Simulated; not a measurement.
# Charge state 0 of F_i (void) in In2O3 (R-3c), part 2 of 2

Aim: the structure, spin and electronic states of F_i (void) in In2O3 (R-3c) with charge 0. The model is a cell of 80 host atoms with 1 F put in.

Plane-wave PAW DFT, r2SCAN; relaxation and single points of a defect supercell.

So far: Starting point; Geometry, r2SCAN.

### 3. Levels and charges at this geometry

Level of this step: plane-wave PAW DFT, r2SCAN; single point of a neutral defect supercell on the structure relaxed with r2SCAN; PAW set soft_1.

The relaxed structure is kept and the sampling changed to a 2×2×2 shifted mesh. This run also reports how far each state near the gap is spread, and the spin density at the nuclei.

The sampling is now a 2×2×2 shifted mesh.

Input file q0_M1.point/input.yaml:

```yaml
crystal:
  checkpoint: "../q0_M1.relax.run"
  host: checkpoint
basis:
  ecutwfc: 500
  xc_grid: 2
hamiltonian:
  xc: r2scan
  pseudopotentials: { kind: paw, paw: { folder: soft_1 } }
kpoints:
  mp_grid: { grid: [2, 2, 2], shift: [0.5, 0.5, 0.5] }
magnetization:
  spin_polarized: true
  initial_magnetization: 1
  spin_locking: { lock_magnetization: hard }
scf:
  occupations: { method: fermi_dirac, width: 0.01 }
  max_iter: 80
output:
  forces: true
  eigenvalues: true
  charged_corrections:
    epsilon: [5.22, 5.22, 4.98]
    static_epsilon: [12.14, 12.14, 15.15]
    defect_position: [0.266581, 0.22134, 0.262079]
  eigenstates: { localisation: true }
  populations: true
  efg: {}
  band_densities: [{ bands: [v1, v1] }, { bands: [c1, c1] }]
  write_density: true
  write_potential: true
  volumetric_format: npy
checkpoint:
  read: "../q0_M1.relax.run"
  write: "../q0_M1.point.run"
  compress: false
  write_wavefunctions: false
  write_every: 100000
```

On the command line:

```
$ dft run input.yaml --threads 4 --pin off --max-ram 15073MiB --backend cpu --events-out ev --progress --plain --runs-dir out
```

Numbers of over 12 decimals in the logs are rounded to 6 here.

Output:

```text
[...]
crystal.checkpoint: the structure is that of <dir>, a `relax` run, at its step 15: its result, under r2scan at a charge of 0 e; 81 atoms read, 0 with a starting moment; crystal.structure_sha256 for this input is
In: output.efg is read without spin–orbit coupling, which moves field gradients at and beside such atoms by some per cent and up to a factor of two; PAW files take it under magnetization.noncollinear and magnetization.spin_orbit
[...]
Crystal: 81 atoms, lattice volume = 1020.616 Å³
Basis set: ecut = 500 eV, 25859 PW (Γ), exchange–correlation on 180×180×180 points (8 copies of the dense FFT grid, shifted against one another)
Bands: 437, of which v1, the nominal top of the filled ones, is band 356 counted from 1 (355 counted from 0)
Symmetry: 1 space group operations
[...]
k-points: 4 of 8 (time reversal used)
[...]
Stability of the state it starts from, as read at its close in the collinear treatment: not read, because the mixer in use, unlike msr1, does not test its closes by its own steps (another_mixer); its run was given moments
Starting moments: Σ|m| = 1 μB on 81 of 81 sites; this step starts from the density that it was given
[...]
SCF iter   8: F=-207700.168390 eV  HF=-207700.168390 eV  |F-HF|=2.33e-9  |Δ(HF+E_count)|=   7.05e-8  Δρ=1.14e-6 (↑1.00e-6 ↓1.14e-6)  dr2=3.32e-8  dr2_τ=6.35e-10  dr2_m=1.22e-9  M=1.000 μB ∫|m|=1.176 μB  ethr=1.41e-11  ⟨swp⟩=8.1  Hψ=20292  notcnv=0
SCF 1 converged in 8 iterations: F = -207700.168390 eV  dr2 = 3.32e-8
[...]
this state was not tested for a lower state beside it, because the mixer in use, unlike msr1, does not test its closes by its own steps (another_mixer; see scf.mixing.algorithm and scf.lower_state_search)
SCF converged after 8 iterations
Magnetization: 1.0000 μB (356.0000 up, 355.0000 down)
Absolute magnetization: 1.1802 μB (∫|ρ↑−ρ↓|, with the PAW one-centre terms)
[...]
Per-site moments (μB) at R_I (Å): [(-0.000547464, 0.881942), (-2.440429326706212e-6, 0.875381), (7.892194145921094e-5, 0.878708), [... 78 left out ...]
Free energy (F): -207700.168390 eV
[...]
Internal energy: -207700.168390 eV  (E = F + TS)
E sigma→0 (E₀):  -207700.168390 eV
Fermi energy:    9.451863 (↑ 9.712647, ↓ 9.451294) eV
[...]
--- Forces (eV/Å), atoms counted from 1 ---
  atom   1  In     0.01171178    -0.00209654    -0.00130541
  atom   2  In     0.00027622     0.00372702     0.00492537
  atom   3  In     0.00037282    -0.00035694    -0.00162840
  [... 1 atom left out ...]
  atom   5  O     -0.01267186    -0.01869060    -0.00195591
  atom   6  O     -0.01211634     0.02062427     0.01289299
  atom   7  O      0.01930639    -0.00171584     0.00857927
  atom   8  O     -0.01560567    -0.00144472    -0.01908402
  atom   9  O     -0.02076477    -0.00501620    -0.00033881
  atom  10  O      0.00861420    -0.01818013    -0.00259662
  [... 11 atoms left out ...]
  atom  22  In    -0.00012764     0.00418801     0.00197992
  [... 58 atoms left out ...]
  atom  81  F      0.01420694     0.00664120    -0.00039936
  max |Σ_I F_I| component: 1.33e-3 eV/Å
--- PAW observables at the nuclei: V_zz in 10²¹ V/m², potentials from the cell's mean, atoms counted from 1 ---
  atom   1  In V_zz =    +5.818340   η = 0.4107   by run symmetry: allowed
            electrostatic potential = -7942.309479 V   contact ρ = 1198047.496337 e/Å³   contact ρ_s (e/Å³): all electrons -0.497602, valence -0.475084
  [... 2 lines on atoms farther from the defect left out ...]
  atom   3  In V_zz =    +7.540919   η = 0.1930   by run symmetry: allowed
[...]
atom   5  O  V_zz =    -4.361538   η = 0.5913   by run symmetry: allowed
[...]
atom   6  O  V_zz =    -4.235153   η = 0.6256   by run symmetry: allowed
[...]
atom   7  O  V_zz =    -5.505597   η = 0.4700   by run symmetry: allowed
[...]
atom   8  O  V_zz =   +17.397096   η = 0.4800   by run symmetry: allowed
[...]
atom   9  O  V_zz =    -4.591265   η = 0.7876   by run symmetry: allowed
[...]
atom  10  O  V_zz =    -4.717340   η = 0.4982   by run symmetry: allowed
[...]
atom  22  In V_zz =    +6.512303   η = 0.2605   by run symmetry: allowed
[...]
atom  81  F  V_zz =    -5.839799   η = 0.3826   by run symmetry: allowed
[...]
--- Band table (eV; the first three rows and the last of 8) ---
[...]
[... further k-points left out ...]
--- Löwdin populations: 81 sites ---
  site symbol       q [e]    m [muB]
     0     In     11.7077    -0.0097
     1     In     11.7392    -0.0001
     2     In     11.7254    -0.0019
  [... 1 atom left out ...]
     4      O      6.7817     0.0009
     5      O      6.7729     0.0172
     6      O      6.7793     0.0036
     7      O      6.4962     0.7772
     8      O      6.7870     0.0016
     9      O      6.7861     0.0008
  [... 11 atoms left out ...]
    21     In     11.7285    -0.0135
  [... 58 atoms left out ...]
    80      F      7.4475     0.1217
  spilling = 0.003666 (of n_electrons = 711.000000)
--- Band densities, each state counted as filled ---
  window                                       electrons  max residual (eV)  cut levels
  bands: [v1, v1]                    1.000000 + 1.000000             5.4e-5           0
  bands: [c1, c1]                    1.000000 + 1.000000             1.1e-4           0
```

It took 10 min on 4 threads of Arm Neoverse V2, shared host; peak memory 11 GiB.

In the SCF lines HF is the Harris–Foulkes energy and dr2 the Hartree energy of the density residual, in eV; the loop may stop once dr2 is under the threshold and the program's other checks hold. Hψ counts applications of the Hamiltonian.

Under r2SCAN at a 2×2×2 shifted mesh the largest force component on this structure is 0.02 eV/Å.

States next to the filling edge at the first k-point, on the run's own zero (eigenstates.tsv). The participation number counts the atoms that a state is spread over, of 81; bands count from 0.

```tsv
spin	band	energy (eV)	occupation	participation	largest share on	share
down	349	8.500	1.00	43.1	O40	0.04
down	350	8.513	1.00	37.4	O48	0.06
down	351	8.527	1.00	41.3	O26	0.05
down	352	8.547	1.00	36.6	O7	0.07
down	353	8.583	1.00	29.3	O6	0.10
down	354	8.604	1.00	15.7	O16	0.19
down	355	10.288	0.00	2.6	O8	0.60
down	356	10.856	0.00	77.6	O8	0.03
down	357	12.680	0.00	79.8	In44	0.02
down	358	13.889	0.00	58.7	In44	0.06
down	359	13.939	0.00	66.8	In63	0.03
up	350	8.501	1.00	42.5	O57	0.04
up	351	8.512	1.00	41.8	O6	0.04
up	352	8.518	1.00	41.7	O38	0.05
up	353	8.533	1.00	41.0	O9	0.06
up	354	8.545	1.00	31.3	O16	0.07
up	355	8.592	1.00	19.3	O6	0.17
up	356	10.827	0.00	80.1	In44	0.02
up	357	12.655	0.00	79.7	In44	0.02
up	358	13.874	0.00	55.6	In44	0.06
up	359	13.928	0.00	66.0	In63	0.03
up	360	13.959	0.00	66.1	In2	0.03
```

Under r2SCAN at the first k-point of a 2×2×2 shifted mesh, the highest filled state is spin down, spread over 16 of 81 atoms, and the lowest empty one, 1.68 eV above it, is spin down, spread over 3 of 81 atoms.

Löwdin populations of the atoms near the centre, and their excess over far atoms of the same element, which can also hold differences between inequivalent host sites (the log counts sites from 0):

```tsv
atom	distance from the centre (Å)	electrons	excess
F81	0.89	7.447	-
In3	2.05	11.725	-0.015
In1	2.18	11.708	-0.033
O7	2.25	6.779	-0.004
O10	2.34	6.786	0.003
O5	2.48	6.782	-0.001
O6	2.53	6.773	-0.010
O9	2.55	6.787	0.004
```

The largest moments in the atoms' spheres: O8 0.69, F81 0.13, O47 0.12, O6 0.02, O48 0.01, O25 0.01 μB.

Contact couplings A = (2/3) μ0 ge μB gN μN ρs / (2S h), for each element's most abundant magnetic isotope:

```tsv
atom	isotope	distance from the centre (Å)	contact spin density (e/Å³)	A (MHz)
F81	19F	0.89	0.428	266.5
In43	115In	4.17	-0.676	-98.7
In22	115In	2.95	-0.578	-84.4
In1	115In	2.18	-0.498	-72.7
O8	17O	2.79	0.799	-71.7
In54	115In	5.30	-0.310	-45.2
O47	17O	5.18	0.290	-26.0
In3	115In	2.05	-0.171	-25.0
In62	115In	5.45	-0.124	-18.1
In61	115In	5.62	-0.0548	-8.0
```

Spin density in the ac plane at fractional y = 0.221, through the centre, with atoms of In and O and F within 0.45 Å of it.

Values in units of 1e-2 e/Å³, 13 rows by 16 columns, each cell a mean:
```
 0.0  0.0  0.0  0.0  0.0  0.2  1.5  0.2  0.0  0.0  0.0  0.0  0.0  0.0  0.0  0.0
 0.0  0.0  0.0  0.0  0.0  0.0  0.1  0.1  0.0  0.0  0.0  0.0  0.0  0.0  0.0  0.0
 0.0  0.0  0.0  0.0  0.0  0.0  0.0  0.0  0.0  0.0  0.0  0.0  0.0  0.0  0.0  0.0
 0.0  0.0  0.0  0.0  0.0  0.0  0.0  0.0  0.0  0.0  0.0  0.0  0.0  0.0  0.0  0.0
 0.0  0.0  0.0  0.0  0.0  0.0  0.0  0.0  0.0  0.0  0.0  0.0  0.0  0.0  0.0  0.0
 0.0  0.0  0.0  0.0  0.0 -0.1  0.1  0.0  0.0  0.0  0.0  0.0  0.0  0.0  0.0  0.0
 0.0  0.0  0.0  0.0  0.0 -0.1  0.0  0.0  0.0  0.0  0.0  0.0  0.0  0.0  0.0  0.0
 0.0  0.0  0.0  0.0  0.0 -0.1 -0.1  0.0  0.0  0.0  0.0  0.0  0.0  0.0  0.0  0.0
 0.0  0.0  0.0  0.0 -0.1 -0.3 -0.2 -0.3 -0.1  0.0  0.0  0.0  0.0  0.0  0.0  0.0
 0.0  0.0  0.0  0.1  0.9  2.2  0.5  0.1 -0.2 -0.1 -0.1  0.0  0.0  0.0  0.0  0.0
 0.0  0.0  0.0  0.0  0.7  6.0  0.9 -0.2 -0.1 -0.1  0.0  0.0  0.0  0.0  0.0  0.0
 0.0  0.0  0.0  0.0  0.0  0.2  0.1 -0.1  0.0  0.0  0.0  0.1  0.0  0.0  0.0  0.0
 0.0  0.0  0.0  0.0  0.0  1.3  1.7  0.0  0.0  0.0 -0.1  0.0  0.0  0.0  0.0  0.0
```
Columns run along a (11.6 Å), rows up along c (11.6 Å). Atoms in or near the plane, at fractional coordinates: In at (0.19, 0.18), O at (0.38, 0.00), In at (0.17, 0.68), O at (0.37, 0.53), In at (0.68, 0.18), O at (0.88, 0.02), In at (0.68, 0.67), O at (0.87, 0.52), O at (0.62, 0.98), F at (0.36, 0.23).

Valence density in the ac plane at fractional y = 0.221, through the centre, with atoms of In and O and F within 0.45 Å of it. It is the smooth field of the valence electrons, not physical close to the nuclei.

Ten steps, logarithmic in the rise over the least value, from '0' (0.0 e/Å³) to '9' (7.2 e/Å³), each cell a mean:
```
223577642236897532246775322357764
111245543223466421113454322334443
100012222234333211000122223443211
000000001234432110000000012344321
111110000023443211111100001234432
223442100002344322233320000124443
324687520000234432357763100012344
223699863110012332258997411001223
112479974333211111236898633221111
123345664467642111233567545664311
234554333469985322345543335798632
224677532247997422357764223699863
223467642124566422246775322367763
111234442222333211113454322233432
000011222233322110001122223343221
000000001233432211000000012344321
111110002344333221111100001234432
222333112577642222233321000123443
323577532479963111247764100012344
223589863247864201147998521001123
112368985323443211125899743221111
122335665444322112333467645664211
234554333467863212456543335798632
234677532358996422467764223699863
```
Columns run along a (11.6 Å), rows up along c (11.6 Å). Atoms in or near the plane, at fractional coordinates: In at (0.19, 0.18), O at (0.38, 0.00), In at (0.17, 0.68), O at (0.37, 0.53), In at (0.68, 0.18), O at (0.88, 0.02), In at (0.68, 0.67), O at (0.87, 0.52), O at (0.62, 0.98), F at (0.36, 0.23).

Electrostatic potential energy in the ac plane at fractional y = 0.221, through the centre, with atoms of In and O and F within 0.45 Å of it. With pseudopotentials it is smooth inside the atoms' cores, unlike the true potential.

Ten even steps from '0' (-26 eV) to '9' (15 eV), each cell a mean:
```
999842699996201898886348988973269
999998899888867999999989987788899
999999999765689999999999986557899
999999999864468999999999997645789
998899999987668899999999999876789
987567899999888899876789999998889
985101479999999998731136899999999
986100037999999999840001689999999
998510015899999999973000379999999
999874225853589999997521368668999
899778777840028989988876687201698
888513799984004888883269999500069
999853699898757998896238999973269
999999999877899999999989988789999
999999999865689999999999987557899
999999999976568999999999998645789
999999999988778899999999999876789
987667899833688999876678999998889
986311479940059999841125899999999
997300026995249999851000489999999
999620003899999999984000168999999
999974224789999999998521258778999
899878877862369989975787677201599
888524899971005888861159888500069
```
Columns run along a (11.6 Å; values clipped at the 3rd and 97th percentile), rows up along c (11.6 Å). Atoms in or near the plane, at fractional coordinates: In at (0.19, 0.18), O at (0.38, 0.00), In at (0.17, 0.68), O at (0.37, 0.53), In at (0.68, 0.18), O at (0.88, 0.02), In at (0.68, 0.67), O at (0.87, 0.52), O at (0.62, 0.98), F at (0.36, 0.23).

From the caveats of place-levels on the r2SCAN run of this state at a 2×2×2 shifted mesh, each cut to its opening words:

- charge 0 (1 μB): the far atoms show a dipole or second moment of the defect's charge, for which the correction takes or leaves out 0.112 eV: further moments aren't read, and [...]
- charge 0 (1 μB): its displacements don't fall off away from the defect: farther atoms stand 0.023 Å off the host's places
- charge 0 (1 μB): flagged: stability check not made

### 4. What came out

```yaml
charge: 0
total_moment: 1.00 μB, locked in the input
energy_gained_in_the_first_finished_relaxation_of_this_state_as_set_up: 2.41 eV, from the start as set up
largest_displacement_from_the_places_given_at_the_start: 0.90 Å
neighbours_of_f81: O 2.11, In 2.16, In 2.35, O 2.37, In 2.53, O 2.54, In 2.58 Å
highest_filled_state_at_the_first_k_point: spin down, spread over 16 of 81 atoms
lowest_empty_state_at_the_first_k_point: 1.68 eV above it, spin down, spread over 3 of 81 atoms
largest_moment_in_an_atom_s_sphere: 0.69 μB on O8
largest_contact_hyperfine_coupling: 267 MHz (19F, F81)
```

**Reading.** At charge 0 the cell relaxes by 2.41 eV from its start (a figure that depends in part on that start) in its first finished relaxation; after the last one (r2SCAN) atoms stand up to 0.90 Å from the places given at the start; at the first k-point the highest filled state is spread over 16 of 81 atoms and the lowest empty one lies 1.68 eV above it. place-levels (r2SCAN) holds charge 0 at 1 μB, and puts (0/−1) at 0.74 eV above the valence top, with a gap of 1.80 eV. The energy fell by 2.405 eV from the randomly displaced start; against the sites as typed, F81 ends farthest off, by 0.90 Å, once the mean shift is taken out. F81 ends 0.89 Å from where it was put, so the defect's name tells the start alone. Limits: r2SCAN makes the gap too small and tends to spread out bound carriers; spin–orbit coupling, which can matter with heavy atoms, is left out.

[Logs are printed without paths, hosts, clocks, repeated set-up lines and the standing remarks that a program may print on its own settings, such as how far it seeks lower states.]

[Hosts, paths, dates, database ids (printed as entryN), source tags and the programs' standing remarks are cut or masked in the printed files.]

[A defect's name tells the site on which it was built; relaxed atoms can leave that site.]

[For some hosts the program warned that the k-mesh of the response run may be too coarse for force constants and the static dielectric constant; such warnings are not shown here.]
